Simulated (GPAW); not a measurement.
## Core-hole calculation of the S K edge in BaS (Fm-3m)

How does the S K edge of BaS (Fm-3m) move when the bonds are compressed or stretched?

Method: X-ray absorption from dipole matrix elements to empty bands, plane-wave PAW PBE, in GPAW 26.7.0.

### Step 1. Set-up

It takes space group Fm-3m (No. 225, cubic). The conventional cell has a = 6.388 Å, b = 6.388 Å, c = 6.388 Å, α = 90.00°, β = 90.00°, γ = 90.00°. Nearest to Ba lie 6 S at 3.19 Å. Nearest to S lie 6 Ba at 3.19 Å. Farther neighbours and most contacts between anions are not listed.

### Step 2. The field without a hole

The ground state comes first: it tells whether the system has a gap, which decides how the excited electron is treated.

The input, scf.py:

```python
import numpy as np
from ase import Atoms
from ase.parallel import parprint, paropen
from gpaw import GPAW, PW, FermiDirac, Mixer, MixerDif, setup_paths
from gpaw.test import gen
setup_paths.insert(0, '.')
gen('S', name='nch1s', xcname='PBE', corehole=(1, 0, 0), write_xml=True)
from gpaw.mpi import world
world.barrier()

atoms = Atoms('BaS',
    cell=[[0, 3.19375, 3.19375],
     [3.19375, 0, 3.19375],
     [3.19375, 3.19375, 0]],
    scaled_positions=[[0, 0, 0],
     [0.5, 0.5, 0.5]],
    pbc=True)
atoms.calc = calc = GPAW(legacy_gpaw=True, mode=PW(430), xc='PBE', setups={1: 'nch1s'},
    kpts={'size': (7, 7, 7), 'gamma': True}, occupations=FermiDirac(0.05),
    charge=0, mixer=Mixer(0.1, 5, 50), maxiter=150,
    convergence={'density': 0.0001}, txt='scf.txt')
energy = atoms.get_potential_energy() + calc.get_reference_energy()
ef = calc.get_fermi_level()
out = dict(energy=energy, fermi=ef, forces=atoms.get_forces().tolist())
parprint(f'all-electron energy {energy:.4f} eV, Fermi level {ef:.4f} eV')
ev = np.array([[calc.get_eigenvalues(k, s) for k in range(len(calc.get_ibz_k_points()))] for s in range(calc.get_number_of_spins())])
out['homo'], out['lumo'], out['counts'] = ev[ev < ef].max(), ev[ev > ef].min(), sorted(set((ev < ef).sum((0, 2)).tolist()))
out['filled'] = (ev[:, 0] < ef).sum(1).tolist()
import json
with paropen('out.json', 'w') as f:
    json.dump(out, f)
```

On the command line:

```bash
> OMP_NUM_THREADS=1 mpirun -n 2 gpaw python scf.py
```

Numbers of over 12 decimals in the logs are rounded to 6 here.

What it wrote:

```text
Input parameters:
  convergence: {density: 0.0001}
  kpts: {gamma: True,
         size: (7, 7, 7)}
  maxiter: 150
  mixer: {backend: pulay,
          beta: 0.1,
          method: separate,
          nmaxold: 5,
          weight: 50}
  mode: {ecut: 430.0,
         name: pw}
  occupations: {fixmagmom: False,
                name: fermi-dirac,
                width: 0.05}
  setups: {1: nch1s}
  xc: PBE

Initialize ...

[... PAW data sets ...]

Reference energy: -232135.462710  # eV

Spin-paired calculation

[... convergence settings ...]
Symmetries present (total): 48
  [... symmetry matrices ...]

343 k-points: 7 x 7 x 7 Monkhorst-Pack grid
20 k-points in the irreducible part of the Brillouin zone
       k-points in crystal coordinates                weights
   0:     0.00000000    0.00000000    0.00000000          1/343
   1:     0.14285714    0.14285714    0.00000000          6/343
   2:     0.14285714    0.14285714    0.14285714          8/343
   3:     0.28571429    0.14285714    0.14285714         12/343
   4:     0.28571429    0.28571429    0.00000000          6/343
   5:     0.28571429    0.28571429    0.14285714         24/343
   6:     0.28571429    0.28571429    0.28571429          8/343
   7:     0.42857143   -0.28571429   -0.28571429         12/343
   8:     0.42857143    0.28571429   -0.42857143         48/343
   9:     0.42857143    0.28571429   -0.28571429         24/343
          ...
  19:     0.42857143    0.42857143    0.42857143          8/343

Wave functions: Plane wave expansion
  Cutoff energy: 430.000 eV
  Number of coefficients (min, max): 1315, 1363
  Pulay-stress correction: 0.000000 eV/Ang^3 (de/decut=0.000000)
  Using FFTW library
  Wavefunction extrapolation:
    Improved wavefunction reuse through dual PAW basis

Occupation numbers: Fermi-Dirac:
  width: 0.0500  # eV

Eigensolver
   Davidson(niter=2)

Densities:
  Coarse grid: 24*24*24 grid
  Fine grid: 48*48*48 grid
  Total Charge: 0.000000

Density mixing:
  Method: separate
  Backend: pulay
  Linear mixing parameter: 0.1
  old densities: 5
  Width of damping distribution: 1.1
  Damping of long wavelength oscillations: 50

[... Hamiltonian set-up ...]
Number of atoms: 2
Number of atomic orbitals: 9
Number of bands in calculation: 9
Number of valence electrons: 16
Bands to converge: occupied

... initialized

Initializing position-dependent things.

Density initialized from atomic densities
Creating initial wave functions:
  9 bands from LCAO basis set

                 S

       Ba

Atomic positions and initial magnetic moments

Positions:
   0 Ba     0.000000    0.000000    0.000000    ( 0.0000,  0.0000,  0.0000)
   1 S      3.193750    3.193750    3.193750    ( 0.0000,  0.0000,  0.0000)

Unit cell:
           periodic     x           y           z      points  spacing
  1. axis:    yes    0.000000    3.193750    3.193750    24     0.1537
  2. axis:    yes    3.193750    0.000000    3.193750    24     0.1537
  3. axis:    yes    3.193750    3.193750    0.000000    24     0.1537

  Lengths:   4.516645   4.516645   4.516645
  Angles:   60.000000  60.000000  60.000000

Effective grid spacing dv^(1/3) = 0.1677

iter:   1   -10.545050
iter:   2   -10.350241   -1.32  -0.97
iter:   3   -10.125125   -1.38  -1.08
iter:   4   -10.195947   -1.55  -1.35
iter:   5   -10.152892   -2.35  -1.58
iter:   6   -10.158555   -2.89  -2.33
iter:   7   -10.154876c  -3.10  -2.21
iter:   8   -10.154758c  -4.57  -2.68
iter:   9   -10.154961c  -4.85  -2.69
iter:  10   -10.154490c  -4.53  -2.59
iter:  11   -10.154457c  -5.01  -3.03
iter:  12   -10.154513c  -4.76  -3.43
iter:  13   -10.154457c  -5.42  -3.12
iter:  14   -10.154461c  -5.60  -3.80
iter:  15   -10.154458c  -5.81  -3.57
iter:  16   -10.154458c  -6.03  -3.80
iter:  17   -10.154457c  -7.65c -3.80
iter:  18   -10.154456c  -7.08  -3.97
iter:  19   -10.154456c  -7.76c -4.59c

Converged after 19 iterations.

Dipole moment: (0.000000, 0.000000, 0.000000) |e|*Ang

Energy contributions relative to reference atoms: (reference = -232135.462710)

Kinetic:        +11.558480
Potential:      -10.065153
External:        +0.000000
XC:             -11.595978
Entropy (-ST):   -0.000000
Local:           -0.051805
SIC:             +0.000000
--------------------------
Free energy:    -10.154456
Extrapolated:   -10.154456

Showing only first 2 kpts
 Kpt  Band  Eigenvalues  Occupancy
  0     6      4.86126    2.00000
  0     7      4.86126    2.00000
  0     8      8.48292    0.00000

  1     6      4.76948    2.00000
  1     7      4.76948    2.00000
  1     8      9.02523    0.00000

Fermi level: 6.10768

Gap: 2.560 eV
Transition (v -> c):
  (s=0, k=0, n=7, [0.00, 0.00, 0.00]) -> (s=0, k=15, n=8, [0.43, 0.43, -0.14])
Direct/indirect transitions are different
Direct gap: 2.878 eV
Transition at: (s=0, k=15, n=7, [0.43, 0.43, -0.14])

Forces in eV/Ang:
  0 Ba    0.00000    0.00000    0.00000
  1 S     0.00000    0.00000    0.00000
Scalar-relativistic atomic PBE calculation for S (Sulfur, Z=16)
Core hole in 1s state (1s occupation: 2.0)
450 radial gridpoints.
|------------------------------------------------|
|------------------------------------------------|
[... the atom generator's iteration count ...]

Energy contributions:
-------------------------
Kinetic:     +400.475044
XC:           -25.464799
Potential:   -774.020431
-------------------------
Total:       -399.010186

state      eigenvalue         ekin         rmax
-----------------------------------------------
1s^2.0 :   -88.400017   122.217219        0.063
2s^2.0 :    -7.779192    18.562705        0.388
2p^6.0 :    -5.751522    17.633089        0.326
3s^2.0 :    -0.634076     2.729428        1.412
3p^4.0 :    -0.257545     1.914451        1.605
-----------------------------------------------
(units: Bohr and Hartree)

Generating PAW setup
Kinetic energy of the core from tauc = 388.45302198035
Cutoffs:
rc(s)=1.840
rc(p)=1.850
rc(d)=1.700
rc(vbar)=1.720
rc(comp)=1.430
rc(nct)=1.850

Kinetic energy of the core states: 387.358382
Charge: 0.0
Core electrons: 10.0
Valence electrons: 6.0
Pseudo-core charge: 0.058697
Shape function alpha=4.890
Pseudo-electron charge 6.443685
state    eigenvalue         norm
--------------------------------
3s(2) :    -0.634076     1.192540
*s    :     0.365924
3p(4) :    -0.257545     0.999977
*p    :     0.742455
*d    :     0.000000
--------------------------------

Diagonalizing with gridspacing h=0.050

state   all-electron     PAW
-------------------------------
3s:      -0.634076    -0.634693
3p:      -0.257545    -0.257957
*d:                    0.042231
*f:                    0.074234
-------------------------------
all-electron energy -232145.6172 eV, Fermi level 6.1077 eV
```

Run time: 7.9 s. Hardware: 2 MPI ranks of Arm Neoverse V1, shared host; peak memory 0.17 GiB.

The mesh shows a gap of 2.56 eV, so the hole is first treated in a charged cell, without the excited electron.

### Step 3. Supercell without a hole, the energy reference

The photon energy needs a difference of total energies, so the cell and mesh of the coming hole run are first run without a hole.

scf.py, as its differences from that of step 2:

```diff
@@ -10,11 +10,17 @@
 
-atoms = Atoms('BaS',
-    cell=[[0, 3.19375, 3.19375],
-     [3.19375, 0, 3.19375],
-     [3.19375, 3.19375, 0]],
+atoms = Atoms('Ba4S4',
+    cell=[[0, 0, 6.3875],
+     [6.3875, 0, 0],
+     [0, 6.3875, 0]],
     scaled_positions=[[0, 0, 0],
-     [0.5, 0.5, 0.5]],
+     [0, 0.5, 0.5],
+     [0.5, 0.5, 0],
+     [0.5, 0, 0.5],
+     [0.5, 0.5, 0.5],
+     [0.5, 0, 0],
+     [0, 0, 0.5],
+     [0, 0.5, 0]],
     pbc=True)
-atoms.calc = calc = GPAW(legacy_gpaw=True, mode=PW(430), xc='PBE', setups={1: 'nch1s'},
-    kpts={'size': (7, 7, 7), 'gamma': True}, occupations=FermiDirac(0.05),
+atoms.calc = calc = GPAW(legacy_gpaw=True, mode=PW(430), xc='PBE', setups={4: 'nch1s'},
+    kpts={'size': (3, 3, 3), 'gamma': True}, occupations=FermiDirac(0.02),
     charge=0, mixer=Mixer(0.1, 5, 50), maxiter=150,
```

What it wrote:

```text
Input parameters:
  convergence: {density: 0.0001}
  kpts: {gamma: True,
         size: (3, 3, 3)}
  maxiter: 150
  mixer: {backend: pulay,
          beta: 0.1,
          method: separate,
          nmaxold: 5,
          weight: 50}
  mode: {ecut: 430.0,
         name: pw}
  occupations: {fixmagmom: False,
                name: fermi-dirac,
                width: 0.02}
  setups: {4: nch1s}
  xc: PBE

Initialize ...

[...]
3s(2) :    -0.634076     1.192540
*s    :     0.365924
3p(4) :    -0.257545     0.999977
*p    :     0.742455
*d    :     0.000000
--------------------------------

Diagonalizing with gridspacing h=0.050

state   all-electron     PAW
-------------------------------
3s:      -0.634076    -0.634693
3p:      -0.257545    -0.257957
*d:                    0.042231
*f:                    0.074234
-------------------------------
all-electron energy -928582.4303 eV, Fermi level 5.9077 eV
[key lines of the parts left out:]
Converged after 16 iterations.
Dipole moment: (0.000000, 0.000000, 0.000000) |e|*Ang
Free energy:    -40.580389
Fermi level: 5.90773
```

The job ended after 13 s (2 MPI ranks; peak memory 0.23 GiB; 25 s of CPU time).

Reference energy: -928582.430 eV with the cores included.

(Part 1 of 3 ends here.)

[Banner, clock and machine lines of the logs are left out without a mark of their own.]

[Logs are printed without paths, hosts, clocks, repeated set-up lines and the standing remarks that a program may print on its own settings, such as how far it seeks lower states.]

[Hosts, paths, dates, database ids (printed as entryN), source tags and the programs' standing remarks are cut or masked in the printed files.]

[Lists of maxima count a maximum above −3 eV only where it reaches 4 % of the highest in the window and stands out from its surroundings by 2 % of it (1.5 % where it reaches 55 %); shoulders and weaker maxima are passed over, and of the rest the first, up to two pre-edge ones and the few strongest are named.]
